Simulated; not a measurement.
## Magnetic state of GdPd3 from several starts

Wanted: the moments of GdPd3 and the energy of each order that was tried.

Program: an electronic-structure code. Level of theory: LDA; plane-wave spin-polarised DFT, collinear, default PAW files, self-consistent single point. Results are calculated unless marked as measured.

The database entry behind the starting cell differs from later determinations by our own check (about 0.3 % short), so it need not match the best structure at ambient conditions.

In doubt: couplings from runs with rigid moments are approximate, which bears on exchange couplings and what follows from them.

## (1) Starting point

The structure is cubic, space group Pm-3m (No. 221). The conventional cell has a = 4.080 Å, b = 4.080 Å, c = 4.080 Å, α = 90.00°, β = 90.00°, γ = 90.00°. Gd has 12 Pd at 2.88 Å nearest. Pd has 4 Gd at 2.88 Å and 8 Pd at 2.88 Å nearest. Farther neighbours are not listed.

## (2) Run 1 (ferro +)

The density is converged from the given moments; the state reached depends on that start.

All moments start parallel, the simplest order.

Contents of input.yaml:

```yaml
crystal:
  lattice:
    - [4.08, 0.0, 0.0]
    - [0.0, 4.08, 0.0]
    - [0.0, 0.0, 4.08]
  atoms:
    - { symbol: Gd, position: [0.0, 0.0, 0.0], spin: 7.0 }
    - { symbol: Pd, position: [0.0, 0.5, 0.5] }
    - { symbol: Pd, position: [0.5, 0.0, 0.5] }
    - { symbol: Pd, position: [0.5, 0.5, 0.0] }
magnetization:
  spin_polarized: true
kpoints:
  mp_grid: { grid: [10, 10, 10] }
hamiltonian:
  xc: lda
scf:
  occupations: { method: fermi_dirac, width: 0.1 }
checkpoint:
  write: ground.run
  compress: false
  write_wavefunctions: false
  write_every: 100000
```

On the command line:

```sh
> dft run input.yaml --threads 2 --pin off --max-ram 5120MiB --backend cpu --events-out ev --progress --plain --runs-dir out
```

Numbers of over 12 decimals in the logs are rounded to 6 here.

Log:

```text
Engine: dft, aarch64-unknown-linux-gnu
Pseudopotentials: kind: paw
Pseudopotential: Gd, paw, valence charge 18, recommended cutoff 420 eV (normal), Gd.paw
Pseudopotential: Pd, paw, valence charge 18, recommended cutoff 420 eV (normal), Pd.paw
Functional definition: SPW92
  exchange = slater_x
  correlation = pw_c
Crystal: 4 atoms, lattice volume = 67.917 Å³
Basis set: ecut = 420 eV, 1357 PW (Γ)
Bands: 48, of which v1, the nominal top of the filled ones, is band 36 counted from 1 (35 counted from 0)
Symmetry: 48 space group operations
Space group: Pm-3m (ITA 221), of the structure as read, at distance tolerance 4.1e-5 Å
Magnetic group: BNS 221.92 (UNI 1594), of the structure as read, at distance tolerance 4.1e-5 Å
k-points: 56 of 1000
Non-local potential: Gd, projectors of the file, l = 0: 3, l = 1: 2, l = 2: 2, l = 3: 3
Non-local potential: Pd, projectors of the file, l = 0: 2, l = 1: 2, l = 2: 2, l = 3: 1
PAW form: soft (Blöchl's): semilocal exchange-correlation on the pseudo side does not see the compensation charge
PAW frozen core: Gd, regenerated for the run's functional, and the local potential with it (the file was generated under x = pbe(κ = 0.804, μ = 0.219515), c = pbe(β = 0.066725))
PAW frozen core: Pd, regenerated for the run's functional, and the local potential with it (the file was generated under x = pbe(κ = 0.804, μ = 0.219515), c = pbe(β = 0.066725))
PAW one-centre angular grid: Gd, 590 points (default); XC on 64 Gauss nodes
PAW one-centre angular grid: Pd, 590 points (default); XC on 64 Gauss nodes
Initial density: superposition of atomic densities (chi_scale 0.1, normalization cell, long waves kept (reshape's long-wave potential 0.00 eV rms))
Starting moments: Σ|m| = 7 μB on 1 of 4 sites
Initial wavefunctions: pseudopotential atomic-orbital guess
Functional: x = slater, c = lda
SCF iter   1: F=—  HF=-29683.503587 eV  |F-HF|=—  |Δ(HF+E_count)|=         —  Δρ=1.82e-1 (↑1.81e-1 ↓1.82e-1)  dr2=1.50e2  dr2_m=1.61e-2  M=7.026 μB ∫|m|=7.090 μB  β_m=0.30  ethr=3.10e-3  ⟨swp⟩=6.0  Hψ=19100  notcnv=0
Mixer restart at iter 1: flushing history
preconditioner: auto → Kerker (q_TF=auto, 2.755 Å⁻¹)  [metal: Δε(μ)=0.013 eV  Ē_g=8.574 eV  σ=0.100 eV  W_gap=0.03  n_scr=26 (ndim 8)  ℏωp=30.6 eV  f_vac=0.000  D(μ)=4.25/eV (n_scr^D=32)]
spin=Collinear: Kerker preconditioning applied to the charge; magnetization (m = ρ↑ − ρ↓) channel mixes plain (no charge-response kernel on spin).
SCF iter   2: F=—  HF=-29665.583612 eV  |F-HF|=—  |Δ(HF+E_count)|=    1.79e1  Δρ=5.13e-2 (↑4.73e-2 ↓5.13e-2)  dr2=1.11e1  dr2_m=2.70e-2  M=7.002 μB ∫|m|=7.002 μB  β_m=0.35  ethr=3.10e-3  ⟨swp⟩=3.9  Hψ=12925  notcnv=0  defer=2
SCF iter   3: F=—  HF=-29663.828969 eV  |F-HF|=—  |Δ(HF+E_count)|=    1.75e0  Δρ=2.03e-2 (↑1.92e-2 ↓2.03e-2)  dr2=8.95e-1  dr2_m=4.16e-2  M=6.988 μB ∫|m|=6.988 μB  β_m=0.44  ethr=3.10e-3  ⟨swp⟩=2.2  Hψ=9642  notcnv=0  defer=80
SCF iter   4: F=—  HF=-29663.810445 eV  |F-HF|=—  |Δ(HF+E_count)|=   1.85e-2  Δρ=1.33e-2 (↑9.57e-3 ↓1.33e-2)  dr2=1.84e-1  dr2_m=2.82e-2  M=7.016 μB ∫|m|=7.017 μB  β_m=0.64  ethr=1.24e-3  ⟨swp⟩=2.2  Hψ=7124  notcnv=0  defer=118
SCF iter   5: F=—  HF=-29664.028347 eV  |F-HF|=—  |Δ(HF+E_count)|=   2.18e-1  Δρ=8.33e-3 (↑1.84e-3 ↓8.33e-3)  dr2=6.80e-2  dr2_m=1.04e-2  M=7.053 μB ∫|m|=7.054 μB  β_m=0.82  ethr=2.56e-4  ⟨swp⟩=2.1  Hψ=10406  notcnv=0  defer=130
SCF iter   6: F=—  HF=-29664.075158 eV  |F-HF|=—  |Δ(HF+E_count)|=   4.68e-2  Δρ=1.30e-3 (↑1.24e-3 ↓1.30e-3)  dr2=6.91e-3  dr2_m=6.43e-5  M=7.066 μB ∫|m|=7.071 μB  β_m=0.82  ethr=9.45e-5  ⟨swp⟩=2.0  Hψ=9306  notcnv=0  defer=133
SCF iter   7: F=—  HF=-29664.075495 eV  |F-HF|=—  |Δ(HF+E_count)|=   3.37e-4  Δρ=7.10e-4 (↑4.73e-4 ↓7.10e-4)  dr2=2.05e-3  dr2_m=2.50e-5  M=7.065 μB ∫|m|=7.068 μB  β_m=0.91  ethr=9.60e-6  ⟨swp⟩=2.0  Hψ=8353  notcnv=0  defer=133
SCF iter   8: F=—  HF=-29664.075029 eV  |F-HF|=—  |Δ(HF+E_count)|=   4.67e-4  Δρ=2.54e-4 (↑2.54e-4 ↓2.01e-4)  dr2=2.28e-4  dr2_m=2.35e-6  M=7.065 μB ∫|m|=7.068 μB  β_m=0.95  ethr=2.84e-6  ⟨swp⟩=2.0  Hψ=6901  notcnv=0  defer=133
SCF iter   9: F=—  HF=-29664.074956 eV  |F-HF|=—  |Δ(HF+E_count)|=   7.24e-5  Δρ=8.07e-5 (↑6.04e-5 ↓8.07e-5)  dr2=2.57e-5  dr2_m=1.91e-7  M=7.065 μB ∫|m|=7.067 μB  β_m=0.98  ethr=3.16e-7  ⟨swp⟩=1.8  Hψ=6089  notcnv=0  defer=133
SCF iter  10: F=—  HF=-29664.074952 eV  |F-HF|=—  |Δ(HF+E_count)|=   4.03e-6  Δρ=2.13e-5 (↑7.41e-6 ↓2.13e-5)  dr2=6.70e-7  dr2_m=4.12e-8  M=7.065 μB ∫|m|=7.067 μB  β_m=0.89  ethr=3.57e-8  ⟨swp⟩=2.0  Hψ=8030  notcnv=0  defer=133
SCF iter  11: F=—  HF=-29664.074952 eV  |F-HF|=—  |Δ(HF+E_count)|=   1.20e-7  Δρ=4.55e-6 (↑4.55e-6 ↓3.70e-6)  dr2=2.77e-8  dr2_m=2.15e-9  M=7.065 μB ∫|m|=7.067 μB  β_m=0.89  ethr=9.31e-10  ⟨swp⟩=2.0  Hψ=8848  notcnv=0  defer=133
SCF iter  12: F=-29664.074952 eV  HF=-29664.074952 eV  |F-HF|=1.68e-8  |Δ(HF+E_count)|=   1.93e-8  Δρ=3.77e-6 (↑1.02e-6 ↓3.77e-6)  dr2=2.01e-8  dr2_m=1.58e-9  M=7.065 μB ∫|m|=7.067 μB  ethr=3.85e-11  ⟨swp⟩=1.5  Hψ=14911  notcnv=0
SCF 1 converged in 12 iterations: F = -29664.074952 eV  dr2 = 2.01e-8
  greatest PAW one-centre occupation: 0.998 electrons in one spin orbital (limit 2), on the Gd atom at site 0 (counted from 0), in its partial waves of l = 0
SCF converged after 12 iterations
Magnetization: 7.0646 μB (39.5323 up, 32.4677 down)
Absolute magnetization: 7.0689 μB (∫|ρ↑−ρ↓|, with the PAW one-centre terms)
Spin contamination: 0.0630 ħ² per cell (⟨S²⟩ above its minimum at these occupations)
Per-site moments (μB) at R_I (Å): [(6.915937, 1.190061), (0.012562, 1.190061), (0.012562, 1.190061), (0.012562, 1.190061)]
Free energy (F): -29664.074952 eV
Harris-Foulkes:  -29664.074952 eV  (|F-HF|=1.68e-8)
Internal energy: -29664.021888 eV  (E = F + TS)
E sigma→0 (E₀):  -29664.048420 eV
Entropy (-TS):   -0.053064 eV (-13.266 meV/atom)
Fermi energy:    18.521655 eV
--- Per-component energies (eV) ---
  E_band       = -378.899314
  E_kinetic    = 1953.381084
  E_local      = -7194.386231  (includes V_loc(G=0)·N_el)
  E_nonlocal   = 965.089222
  E_hartree    = 2948.618503
  E_xc         = -737.620072
  E_vxc        = -890.727256  (∫ρ·V_xc dr)
  E_paw        = -17116.835062  (= ΣΔE_a)
  E_vpaw       = -1109.497026  (= ΣTr[D̂ρ^β])
  E_aug_tail   = 0.000537  (compensation charges beyond the density's cutoff)
  E_ewald      = -10485.591104
  E_core_change = 3.321234  (= ΣΔE_core)
  E_smearing   = -0.053064  (= −TS)
  E_closure    = 0.000000  (closes the sum)
  Σ components = -29664.074952   (vs F -29664.074952, Δ=0.00e0)
```

Run time: 12 s. Hardware: 2 threads of Arm Neoverse V2, shared host; peak memory 0.58 GiB; 24 s of CPU time.

Site moment by atom:

```tsv
atom	site moment (μB)
Gd1	6.92
Pd2	0.01
Pd3	0.01
Pd4	0.01
```

The run ends ferromagnetic, with moments up to 6.92 μB.

## (3) Start 2: antiferro q=(0,1/2,1/2) +−

Wavevectors q are in fractions of the reciprocal vectors of the first cell as typed.

Opposed moments come next; the k mesh has the same density, so that energies compare.

The cell is doubled to 8 atoms to hold this order.

input.yaml, the sections that differ from step 2:

```yaml
crystal:
  lattice:
    - [4.08, 0.0, 0.0]
    - [0.0, 8.16, 0.0]
    - [0.0, 4.08, 4.08]
  atoms:
    - { symbol: Gd, position: [0.0, 0.0, 0.0], spin: 7.0 }
    - { symbol: Gd, position: [0.0, 0.5, 0.0], spin: -7.0 }
    - { symbol: Pd, position: [0.0, 0.0, 0.5] }
    - { symbol: Pd, position: [0.0, 0.5, 0.5] }
    - { symbol: Pd, position: [0.5, 0.75, 0.5] }
    - { symbol: Pd, position: [0.5, 0.25, 0.5] }
    - { symbol: Pd, position: [0.5, 0.25, 0.0] }
    - { symbol: Pd, position: [0.5, 0.75, 0.0] }
kpoints:
  mp_grid: { grid: [10, 5, 10] }
output:
  write_density: true
  write_potential: true
  elf: true
  volumetric_format: npy
# magnetization, hamiltonian, scf, checkpoint: as in step 2
```

Log:

```text
[...]
Crystal: 8 atoms, lattice volume = 135.835 Å³
Basis set: ecut = 420 eV, 2665 PW (Γ)
Bands: 95, of which v1, the nominal top of the filled ones, is band 72 counted from 1 (71 counted from 0)
Symmetry: 16 space group operations
[...]
k-points: 72 of 500
[...]
Starting moments: Σ|m| = 14 μB on 2 of 8 sites
Starting magnetic order: antiferromagnet; a translation exchanges its spin sublattices: spin-degenerate at every k-point
[...]
SCF iter   1: F=—  HF=-59366.929192 eV  |F-HF|=—  |Δ(HF+E_count)|=         —  Δρ=1.81e-1 (↑1.81e-1 ↓1.81e-1)  dr2=2.97e2  dr2_m=1.87e-2  M=0.000 μB ∫|m|=13.849 μB  β_m=0.30  ethr=3.10e-3  ⟨swp⟩=5.3  Hψ=24032  notcnv=0  defer=80
[...]
SCF iter  13: F=-59328.152726 eV  HF=-59328.152726 eV  |F-HF|=2.63e-9  |Δ(HF+E_count)|=   5.60e-8  Δρ=6.34e-7 (↑6.34e-7 ↓6.34e-7)  dr2=2.73e-9  dr2_m=5.62e-11  M=0.000 μB ∫|m|=14.085 μB  ethr=2.77e-11  ⟨swp⟩=9.1  Hψ=25085  notcnv=0
SCF 1 converged in 13 iterations: F = -59328.152726 eV  dr2 = 2.73e-9
[...]
SCF converged after 13 iterations
Magnetization: 0.0000 μB (72.0000 up, 72.0000 down)
Absolute magnetization: 14.0894 μB (∫|ρ↑−ρ↓|, with the PAW one-centre terms)
[...]
Per-site moments (μB) at R_I (Å): [(6.914651, 1.190061), (-6.914651, 1.190061), (-1.5191462174138125e-16, 1.190061), (1.5191462174138125e-16, 1.190061), (2.9560730171550196e-18, 1.190061), (-2.9560730171549903e-18, 1.190061), (2.768975512626903e-17, 1.190061), (-4.58680785501791e-17, 1.190061)]
Free energy (F): -59328.152726 eV
[...]
Internal energy: -59328.042901 eV  (E = F + TS)
E sigma→0 (E₀):  -59328.097814 eV
Entropy (-TS):   -0.109825 eV (-13.728 meV/atom)
Fermi energy:    18.517732 eV
[...]
--- Band table (eV; the first three rows and the last of 144) ---
  k-point 0 ↑: bands = [... 68 lower, 17.9709, 18.4221, 18.4223, 18.4223, 19.9313, 19.9313, 19.9774, 19.9775, ... 19 higher]
  k-point 1 ↑: bands = [... 68 lower, 17.9063, 18.2216, 18.2217, 18.4225, 19.9332, 19.9420, 19.9648, 19.9955, ... 19 higher]
  k-point 2 ↑: bands = [... 68 lower, 17.7318, 17.7324, 17.7887, 18.4230, 19.6776, 19.9707, 19.9854, 20.0176, ... 19 higher]
  k-point 71 ↓: bands = [... 68 lower, 17.1030, 17.9068, 17.9070, 18.1131, 18.2141, 20.0216, 20.0463, 20.0516, ... 19 higher]
```

It took 60 s on 2 threads; peak memory 1.3 GiB.

Site moment by atom:

```tsv
atom	site moment (μB)
Gd1	6.91
Gd2	-6.91
Pd3	0.00
Pd4	0.00
Pd5	0.00
Pd6	0.00
Pd7	0.00
Pd8	0.00
```

The run ends antiferromagnetic, with moments up to 6.91 μB, 0.353 meV an atom below the first run in free energy.

## (4) Run 3 (antiferro q=(0,0,1/2) +−)

A self-consistent run from these starting moments shows which magnetic state they lead to.

This order needs a doubled cell of 8 atoms.

This run holds the same structure in another cell (b 8.160 → 4.080 Å, c 5.770 → 8.160 Å, α 45.0 → 90.0°).

input.yaml, the sections that differ from step 3:

```yaml
crystal:
  lattice:
    - [4.08, 0.0, 0.0]
    - [0.0, 4.08, 0.0]
    - [0.0, 0.0, 8.16]
  atoms:
    - { symbol: Gd, position: [0.0, 0.0, 0.0], spin: 7.0 }
    - { symbol: Gd, position: [0.0, 0.0, 0.5], spin: -7.0 }
    - { symbol: Pd, position: [0.0, 0.5, 0.25] }
    - { symbol: Pd, position: [0.0, 0.5, 0.75] }
    - { symbol: Pd, position: [0.5, 0.0, 0.25] }
    - { symbol: Pd, position: [0.5, 0.0, 0.75] }
    - { symbol: Pd, position: [0.5, 0.5, 0.0] }
    - { symbol: Pd, position: [0.5, 0.5, 0.5] }
kpoints:
  mp_grid: { grid: [10, 10, 5] }
# magnetization, hamiltonian, scf, checkpoint: as in step 3
# output: removed
```

Log:

```text
[...]
Crystal: 8 atoms, lattice volume = 135.835 Å³
Basis set: ecut = 420 eV, 2699 PW (Γ)
Bands: 95, of which v1, the nominal top of the filled ones, is band 72 counted from 1 (71 counted from 0)
Symmetry: 16 space group operations
[...]
k-points: 63 of 500
[...]
Starting moments: Σ|m| = 14 μB on 2 of 8 sites
[...]
Free energy (F): -59328.149311 eV
[...]
Internal energy: -59328.040177 eV  (E = F + TS)
E sigma→0 (E₀):  -59328.094744 eV
Entropy (-TS):   -0.109134 eV (-13.642 meV/atom)
Fermi energy:    18.519872 eV
[...]
[key lines of the parts left out:]
SCF converged after 13 iterations
Magnetization: 0.0000 μB (72.0000 up, 72.0000 down)
```

The job ended after 43 s (2 threads; peak memory 1.2 GiB).

Site moment by atom:

```tsv
atom	site moment (μB)
Gd1	6.91
Gd2	-6.91
Pd3	0.00
Pd4	0.00
Pd5	0.00
Pd6	0.00
Pd7	0.02
Pd8	-0.02
```

The run ends antiferromagnetic, with moments up to 6.91 μB, 0.0742 meV an atom above the first run in free energy.

## (5) Start 4: antiferro q=(1/2,1/2,1/2) +−

This order needs a doubled cell of 8 atoms.

This run holds the same structure in another cell (a 4.080 → 8.160 Å, b 4.080 → 5.770 Å, c 8.160 → 5.770 Å, α 90.0 → 60.0°, β 90.0 → 45.0°, γ 90.0 → 45.0°).

input.yaml, the sections that differ from step 4:

```yaml
crystal:
  lattice:
    - [8.16, 0.0, 0.0]
    - [4.08, 4.08, 0.0]
    - [4.08, 0.0, 4.08]
  atoms:
    - { symbol: Gd, position: [0.0, 0.0, 0.0], spin: 7.0 }
    - { symbol: Gd, position: [0.5, 0.0, 0.0], spin: -7.0 }
    - { symbol: Pd, position: [0.5, 0.5, 0.5] }
    - { symbol: Pd, position: [0.0, 0.5, 0.5] }
    - { symbol: Pd, position: [0.0, 0.0, 0.5] }
    - { symbol: Pd, position: [0.5, 0.0, 0.5] }
    - { symbol: Pd, position: [0.0, 0.5, 0.0] }
    - { symbol: Pd, position: [0.5, 0.5, 0.0] }
kpoints:
  mp_grid: { grid: [5, 10, 10] }
# magnetization, hamiltonian, scf, checkpoint: as in step 4
```

Log:

```text
[...]
Crystal: 8 atoms, lattice volume = 135.835 Å³
Basis set: ecut = 420 eV, 2685 PW (Γ)
Bands: 95, of which v1, the nominal top of the filled ones, is band 72 counted from 1 (71 counted from 0)
Symmetry: 48 space group operations
[...]
k-points: 28 of 500
[...]
Starting moments: Σ|m| = 14 μB on 2 of 8 sites
[...]
Free energy (F): -59328.157107 eV
[...]
Internal energy: -59328.047969 eV  (E = F + TS)
E sigma→0 (E₀):  -59328.102538 eV
Entropy (-TS):   -0.109139 eV (-13.642 meV/atom)
Fermi energy:    18.510100 eV
[...]
[key lines of the parts left out:]
SCF converged after 12 iterations
Magnetization: 0.0000 μB (72.0000 up, 72.0000 down)
```

Wall time 19 s (2 threads); peak memory 0.8 GiB.

The run ends antiferromagnetic, with moments up to 6.92 μB, 0.900 meV an atom below the first run in free energy.

## (6) The states side by side

Lowest of the starts tried; no proof of the ground state. Ranking, by row:

```tsv
typed order	final state	order kept	energy over the lowest (meV an atom)	energy (meV a magnetic atom)	largest moment (μB)	net moment (μB a cell)	atoms
antiferro q=(1/2,1/2,1/2) +-	antiferromagnetic	yes	0	0	6.918	0	8
antiferro q=(0,1/2,1/2) +-	antiferromagnetic	yes	0.548	2.191	6.915	0	8
ferro +	ferromagnetic	yes	0.9	3.601	6.916	7.065	4
antiferro q=(0,0,1/2) +-	antiferromagnetic	yes	0.975	3.898	6.912	0	8
```

## (7) Check by the couplings

Couplings from a run on the lowest state (rigid moments), the nearest shells, then any above a tenth of the largest J:

```tsv
pair	distance (Å)	mean J (meV)	range within the shell (meV)
Gd–Gd	4.08	-0.368	0
Gd–Gd	5.77	0.0446	0
Gd–Gd	7.07	0.0328	0
Gd–Gd	8.16	0.0230	0
Gd–Gd	9.12	0.00507	0
```

With E = −Σ J e·e over ordered pairs, summed pair by pair out to 9.99 Å, the orders cost (meV a magnetic atom):

```tsv
typed order	self-consistent	from the couplings
antiferro q=(1/2,1/2,1/2) +-	0.0	0.0
antiferro q=(0,1/2,1/2) +-	2.2	1.6
ferro +	3.6	3.7
antiferro q=(0,0,1/2) +-	3.9	3.5
```

## (8) Outcome

- lowest state found: antiferromagnetic (typed antiferro q=(1/2,1/2,1/2) +−)
- largest site moment in that state: 6.92 μB
- net moment a cell in that state: 0 μB
- next state: antiferromagnetic, 2.19 meV a magnetic atom higher

**Reading.** Of the runs that finished, the antiferromagnetic state from the start «antiferro q=(1/2,1/2,1/2) +−» lies lowest, with moments up to 6.92 μB, 2.2 meV a magnetic atom below the next, another antiferromagnetic state. The moments on Gd change by no more than 1 % between the orders, so they keep their size. The couplings rank the orders otherwise than the self-consistent runs; why was not tested.

Caveats: Only free energies at a smearing of 0.1 eV are compared; with states at the Fermi level the differences shift at zero width. Only 4 distinct end states were reached, which is no proof of the ground state: further patterns and wavevectors are not in the ranking. The cell is a database entry; whether it is the phase that this substance takes at low temperature was not checked, so the results belong to this structure alone. Without a U the 4f levels lie too near the Fermi level, which distorts moments, couplings and any orbital moment. The 4f shell is half filled, so it carries no orbital moment to first order.

[Logs and program files are shortened in this print: banners, set-up blocks, solver, clock and traceback lines can be left out without a mark of their own.]

[Logs are printed without paths, hosts, clocks, repeated set-up lines and the standing remarks that a program may print on its own settings, such as how far it seeks lower states.]

[Hosts, paths, dates, database ids (printed as entryN), source tags and the programs' standing remarks are cut or masked in the printed files.]

[Where a cell is said to come from a database of computed structures, the database is the Materials Project.]
